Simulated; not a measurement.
# CsBr: converging an optical spectrum

Which mesh, basis and number of bands does the spectrum of CsBr need?

Main program and level: unnamed code; DFT, PBE, plane-wave PAW, default files, scalar-relativistic, independent-particle optical response without local fields.

The database entry behind the starting cell differs from later determinations by our own check (0.1 to 0.3 % short, probably kX units), so it need not match the best structure at ambient conditions.

## (1) The structure

Symmetry: Pm-3m, No. 221, cubic system. The conventional cell has a = 4.286 Å, b = 4.286 Å, c = 4.286 Å, α = 90.00°, β = 90.00°, γ = 90.00°. Nearest to Cs lie 8 Br at 3.71 Å. Br has 8 Cs at 3.71 Å nearest. Farther neighbours and most contacts between anions are not listed.

## (2) Ground state and bands

The self-consistent density comes first; it also tells whether there is a gap, which decides the occupations and the need for a Drude term.

input.yaml

```yaml
crystal:
  lattice:
    - [4.286, 0.0, 0.0]
    - [0.0, 4.286, 0.0]
    - [0.0, 0.0, 4.286]
  atoms:
    - { symbol: Cs, position: [0.0, 0.0, 0.0] }
    - { symbol: Br, position: [0.5, 0.5, 0.5] }
kpoints:
  mp_grid: { grid: [5, 5, 5] }
  band_path:
    path:
      - [[0.0, 0.0, 0.0], [0.0, 0.5, 0.0], [0.5, 0.5, 0.0], [0.0, 0.0, 0.0], [0.5, 0.5, 0.5], [0.0, 0.5, 0.0]]
      - [[0.5, 0.5, 0.0], [0.5, 0.5, 0.5]]
    npoints: 8
scf:
  occupations: { method: fermi_dirac, width: 0.05 }
  n_extra_bands: 6
hamiltonian:
  xc: pbe
  pseudopotentials: { kind: paw }
output:
  forces: true
  stress: true
  populations: true
  write_bands: true
```

Run with:

```
$ dft run input.yaml --threads 4 --pin off --max-ram 8192MiB --backend cpu --events-out ev --progress --plain --runs-dir out
```

Log:

```text
[...]
Crystal: 2 atoms, lattice volume = 78.733 Å³
Basis set: ecut = 420 eV, 1551 PW (Γ), exchange–correlation on 60×60×60 points (8 copies of the dense FFT grid, shifted against one another)
Bands: 14, of which v1, the nominal top of the filled ones, is band 8 counted from 1 (7 counted from 0)
[...]
Space group: Pm-3m (ITA 221), of the structure as read, at distance tolerance 4.3e-5 Å
k-points: 10 of 125
[...]
preconditioner: auto → Resta (q_TF=auto, 2.092 Å⁻¹)  ε∞=2.6  [insulator: Δε(μ)=4.534 eV  Ē_g=12.416 eV  σ=0.050 eV  W_gap=1.00  n_scr=18 (ndim 8)  ℏωp=15.7 eV  f_vac=0.000  D(μ)=0.00/eV (n_scr^D=0)  ε∞_Penn≈2.6]
[...]
SCF 1 converged in 6 iterations: F = -8457.464755 eV  dr2 = 4.12e-11
[...]
SCF converged after 6 iterations
Free energy (F): -8457.464755 eV
[...]
Fermi energy:    5.430908 eV
[...]
```

Wall time 1.1 s (4 threads of Arm Neoverse N1, shared host); peak memory 0.43 GiB; 3.6 s of CPU time.

There is a gap, 4.53 eV on the path, so no carriers' term is needed. The cell is left with a pressure of 1.1 GPa, as it stands unrelaxed at this level.

## (3) Spectrum

The spectrum is a sum over vertical transitions between filled and empty bands at the fixed density, so many empty bands are needed.

input.yaml, the sections that differ from step 2:

```yaml
kpoints:
  mp_grid: { grid: [5, 5, 5] }
scf:
  occupations: { method: fixed }
output:
  optics:
    e_range: [0, 15]
    de: 0.05
    sigma: 0.15
    nscf_kmesh: { grid: [8, 8, 8] }
    bands: { spectra_wanted_up_to: 15 }
# crystal, hamiltonian: as in step 2
```

Log:

```text
[...]
Crystal: 2 atoms, lattice volume = 78.733 Å³
Basis set: ecut = 420 eV, 1551 PW (Γ)
Bands: 12, of which v1, the nominal top of the filled ones, is band 8 counted from 1 (7 counted from 0)
[...]
k-points: 10 of 125
[...]
SCF 1 converged in 7 iterations: F = -8457.464774 eV  dr2 = 1.70e-12
[...]
SCF converged after 7 iterations
Free energy (F): -8457.464774 eV
[...]
Fermi energy:    3.098341 eV
[...]
(head of the table of spectra)
# eps_inf(xx yy zz) = 3.361314 3.361314 3.361314
# eps_inf_bands = all
# eps_inf_summed_bands(xx yy zz) = 3.337820 3.337820 3.337820
# eps_inf_completed(xx yy zz) = 3.361314 3.361314 3.361314
# k_sum = mesh_cells
# eps2_relative_error = 0.0009
# eps_inf_relative_error = 0.0043
# f_sum_n_eff(xx yy zz) = 15.144969 15.144969 15.144969 of n_electrons = 16.000000
# f_sum_n_eff_momentum_only(xx yy zz) = 14.434054 14.434054 14.434054
# n_bands = 33
# n_bands_set_by = photon_energy
# valid_up_to_ev = 19.436549
# evaluated_top_ev = 44.400000
# all_electron_strengths = true
# band_completion = completed
# lanczos_steps = 6
# wanted_up_to_ev = 15.000000
# change_inside_cells = 0.0001 (estimated)
```

The job ended after 11 s (4 threads; peak memory 0.78 GiB).

Im ε, any direction against photon energy; read off at these points:

photon energy (eV), Im ε, any direction and a bar:
```
     4.00       0.00 
     4.50       0.07 
     5.00       0.64 ###
     5.50       1.35 #######
     6.00       3.58 ##################
     6.40       5.72 #############################
     6.50       5.66 #############################
     7.00       3.89 ####################
     7.50       3.12 ################
     8.00       4.21 ######################
     8.40       5.87 ##############################
     8.50       5.32 ###########################
     9.00       2.09 ###########
     9.50       1.40 #######
    10.00       1.03 #####
    10.50       0.97 #####
    11.00       1.14 ######
    11.50       1.99 ##########
    12.00       4.56 #######################
    12.15       5.01 ##########################
    12.50       4.03 #####################
    13.00       3.80 ###################
    13.50       2.97 ###############
    14.00       2.58 #############
    14.50       3.16 ################
    15.00       3.32 #################
```

## (4) K-mesh of the sum at mesh points

A plain sum over mesh points converges slowly, because sharp features of the joint density of states are sampled at few places.

input.yaml: that of step 3 with these lines changed.

```diff
@@ -20,3 +20,4 @@
     sigma: 0.15
-    nscf_kmesh: { grid: [8, 8, 8] }
+    nscf_kmesh: { grid: [3, 3, 3] }
+    kdotp_interpolation: "off"
     bands: { spectra_wanted_up_to: 15 }
```

The other runs of the series differ from it in this setting alone.

```tsv
k-mesh of the sum at mesh points	electronic dielectric constant ε∞, mean over x, y and z (by symmetry where fewer were run)	against the last (%)	curve against the last (%)	time	memory (GiB)
3×3×3	3.453	+2.73	53.9	2 s	0.44
4×4×4	3.382	+0.60	33.8	2.5 s	0.44
6×6×6	3.363	+0.03	18.2	3.2 s	0.46
8×8×8	3.361	+0.00	11.7	4.5 s	0.49
10×10×10	3.361	+0.00	6.6	6.2 s	0.54
14×14×14	3.361	+0.00	0.0	12 s	0.66
```

The curve's departure is the area between Im ε of a run and of the last, over the area under the last, as far as both reach. Times are for 4 threads of Arm Neoverse N1, shared host.

The Im ε has structure finer than the step of the table below, so its rows give means over 0.5 eV, whole bins alone (the curve runs from 0 to 15 eV). Peaks (eV: height): 3×3×3 6.20: 14.4, 7.40: 6.39, 8.05: 5.33, 8.50: 4.21, 9.05: 11.4, 11.90: 7.51, 14.40: 6.43; 8×8×8 6.65: 6.33, 7.65: 4.05, 8.35: 5.29, 12.10: 5.06, 12.50: 4.87, 13.60: 3.99, 14.70: 3.99; 14×14×14 6.35: 6.18, 8.40: 5.75, 12.15: 5.02.

The runs together. Im ε against photon energy; means over each step:

```tsv
photon energy (eV)	3×3×3	8×8×8	14×14×14
3.5	0	0	0
4.0	0.00791	4.2e-4	8.1e-5
4.5	1.60	0.0943	0.108
5.0	0.591	0.645	0.647
5.5	0.893	1.45	1.42
6.0	6.68	3.60	3.62
6.5	3.94	6.04	5.72
7.0	1.90	3.61	4.10
7.5	4.52	3.58	3.11
8.0	3.34	3.91	4.20
8.5	2.75	4.81	4.84
9.0	6.48	2.31	2.25
9.5	0.907	1.37	1.41
10.0	0.886	1.16	1.06
10.5	0.286	0.735	0.951
11.0	1.48	1.25	1.10
11.5	1.63	1.98	2.05
12.0	4.70	4.46	4.34
12.5	2.79	4.09	4.11
13.0	3.67	3.39	3.63
13.5	2.81	3.35	2.95
14.0	2.12	2.65	2.82
14.5	3.64	3.27	3.23
```

From 4×4×4 on, the result stays within 1 % of the last run, at 21 % of its time. The curve still moves by 7 % between the last two runs.

## (5) K-mesh with k·p interpolation

Interpolation inside the mesh's cells should converge on much coarser meshes.

input.yaml: that of step 4 with these lines changed.

```diff
@@ -20,4 +20,3 @@
     sigma: 0.15
-    nscf_kmesh: { grid: [3, 3, 3] }
-    kdotp_interpolation: "off"
+    nscf_kmesh: { grid: [4, 4, 4] }
     bands: { spectra_wanted_up_to: 15 }
```

The other runs of the series differ from it in this setting alone.

```tsv
k-mesh with k·p interpolation	electronic dielectric constant ε∞, mean over x, y and z (by symmetry where fewer were run)	against the last (%)	main peak (eV)	curve against the last (%)	time	memory (GiB)
4×4×4	3.363	+0.05	8.39	0.1	5.4 s	0.62
6×6×6	3.362	+0.01	8.39	0.0	8.4 s	0.65
8×8×8	3.361	-0.00	8.39	0.0	11 s	0.78
12×12×12	3.361	+0.00	8.39	0.0	21 s	1.1
```

Times are for 4 threads of Arm Neoverse N1, shared host.

The runs together. Im ε against photon energy; read off at these points:

```tsv
photon energy (eV)	4×4×4	8×8×8	12×12×12
4.00	0	0	0
4.50	0.0701	0.0704	0.0701
5.00	0.640	0.638	0.639
5.50	1.35	1.35	1.35
6.00	3.59	3.58	3.58
6.40	5.72	5.72	5.72
6.50	5.66	5.66	5.66
7.00	3.89	3.89	3.90
7.50	3.12	3.12	3.12
8.00	4.21	4.21	4.21
8.40	5.87	5.87	5.87
8.50	5.32	5.32	5.32
9.00	2.09	2.09	2.09
9.50	1.40	1.40	1.41
10.00	1.03	1.03	1.03
10.50	0.966	0.969	0.969
11.00	1.14	1.14	1.14
11.50	1.99	1.99	1.99
12.00	4.56	4.56	4.56
12.15	5.01	5.01	5.01
12.50	4.04	4.03	4.03
13.00	3.81	3.80	3.80
13.50	2.98	2.97	2.97
14.00	2.57	2.58	2.58
14.50	3.17	3.16	3.16
15.00	3.33	3.32	3.33
```

Even the cheapest run, 4×4×4, lies within 1 % of the last. The whole curve is within 5 % from 4×4×4 on.

## (6) Number of bands

Each empty band adds transitions at higher energy and a little to the static response.

input.yaml: that of step 5 with these lines changed.

```diff
@@ -20,3 +20,3 @@
     sigma: 0.15
-    nscf_kmesh: { grid: [4, 4, 4] }
-    bands: { spectra_wanted_up_to: 15 }
+    nscf_kmesh: { grid: [8, 8, 8] }
+    bands: { spectra_wanted_up_to: 6 }
```

The other runs of the series differ from it in this setting alone.

```tsv
number of bands	ε∞ from the summed bands alone	against the last (%)	time	memory (GiB)
17 bands	3.165	-5.80	7.7 s	0.6
24 bands	3.276	-2.51	9.6 s	0.68
33 bands	3.338	-0.66	11 s	0.78
56 bands	3.358	-0.07	16 s	0.9
82 bands	3.36	+0.00	21 s	1
```

Times are for 4 threads of Arm Neoverse N1, shared host.

The runs together. Im ε, 17 bands = 33 bands = 82 bands against photon energy; read off at these points:

```tsv
photon energy (eV)	Im ε, 17 bands = 33 bands = 82 bands
4.250	5.0e-4
4.500	0.0705
4.750	0.325
5.000	0.638
5.250	0.944
5.500	1.35
5.750	2.22
6.000	3.58
6.250	5.41
6.400	5.72
6.500	5.66
6.750	5.62
```

From 33 bands on, the result stays within 1 % of the last run, at 53 % of its time. With the program's estimate for the higher bands added, the runs give 3.361 to 3.363, so the estimate removes most of this error.

## (7) Basis size

The basis has to describe filled and empty states alike.

input.yaml: that of step 6 with these lines changed.

```diff
@@ -15,2 +15,4 @@
   pseudopotentials: { kind: paw }
+basis:
+  ecutwfc: 230.0
 output:
@@ -21,2 +23,2 @@
     nscf_kmesh: { grid: [8, 8, 8] }
-    bands: { spectra_wanted_up_to: 6 }
+    bands: { spectra_wanted_up_to: 15 }
```

The other runs of the series differ from it in this setting alone.

```tsv
basis size	electronic dielectric constant ε∞, mean over x, y and z (by symmetry where fewer were run)	against the last (%)	main peak (eV)	curve against the last (%)	time	memory (GiB)
230 eV	3.347	-0.42	8.41	2.7	6.3 s	0.71
290 eV	3.359	-0.07	8.39	0.4	7.5 s	0.72
360 eV	3.361	-0.00	8.39	0.0	9.6 s	0.75
420 eV	3.361	-0.00	8.39	0.0	11 s	0.78
520 eV	3.361	-0.00	8.39	0.0	14 s	0.81
670 eV	3.361	+0.00	8.39	0.0	18 s	0.91
```

Times are for 4 threads of Arm Neoverse N1, shared host.

Even the cheapest run, 230 eV, lies within 1 % of the last. The whole curve is within 5 % from 230 eV on.

## (8) K-mesh of the static perturbation run

This series holds local fields and the functional's kernel, unlike the sums above. Perturbation theory needs no empty bands, but the field response converges with the mesh more slowly than the energy.

input.yaml, the sections that differ from step 7:

```yaml
kpoints:
  mp_grid: { grid: [3, 3, 3] }
dielectric:
  field_mesh: kpoints
# crystal, scf, hamiltonian: as in step 7
# basis: removed
# output: removed
```

The other runs of the series differ from it in this setting alone.

```tsv
k-mesh of the static perturbation run	electronic dielectric constant ε∞, mean over x, y and z (by symmetry where fewer were run)	against the last (%)	time	memory (GiB)
3×3×3	3.036	-1.16	1.3 s	0.46
4×4×4	3.063	-0.30	2.3 s	0.48
5×5×5	3.07	-0.08	2.5 s	0.5
7×7×7	3.072	+0.00	4.8 s	0.56
```

Times are for 4 threads of Arm Neoverse N1, shared host.

From 4×4×4 on, the result stays within 1 % of the last run, at 49 % of its time.

## (9) Results

```yaml
k_mesh_of_the_sum_at_mesh_points: 4×4×4 (3.382, 2.5 s)
k_mesh_with_k_p_interpolation: 4×4×4 (3.363, 5.4 s)
number_of_bands: 33 bands (3.338, 11 s)
basis_size: 230 eV (3.347, 6.3 s)
k_mesh_of_the_static_perturbation_run: 4×4×4 (3.063, 2.3 s)
```

In words: Settings that hold the static response within 1 %: number of bands (summed bands alone): 33 bands; k-mesh of the sum at mesh points: 4×4×4; k-mesh of the static perturbation run: 4×4×4; basis size: 230 eV; k-mesh with k·p interpolation: 4×4×4. The static response is most sensitive to the number of bands (summed bands alone), where the cheapest run is off by 5.8 %. For the whole curve within 5 %: k-mesh with k·p interpolation: 4×4×4; basis size: 230 eV. Converging each setting alone doesn't prove that they hold together. Convergence concerns the numerics only. In the base spectrum excitons and phonon-assisted transitions are missing, and so are local fields; PBE gaps are as a rule too small, which pulls the onset down and ε∞ up. In the base run ε includes the program's bounded estimate of what the bands above those summed add. Spin-orbit coupling is left out although heavy atoms are present.

[Logs are printed without paths, hosts, clocks, repeated set-up lines and the standing remarks that a program may print on its own settings, such as how far it seeks lower states.]

[Hosts, paths, dates, database ids (printed as entryN), source tags and the programs' standing remarks are cut or masked in the printed files.]
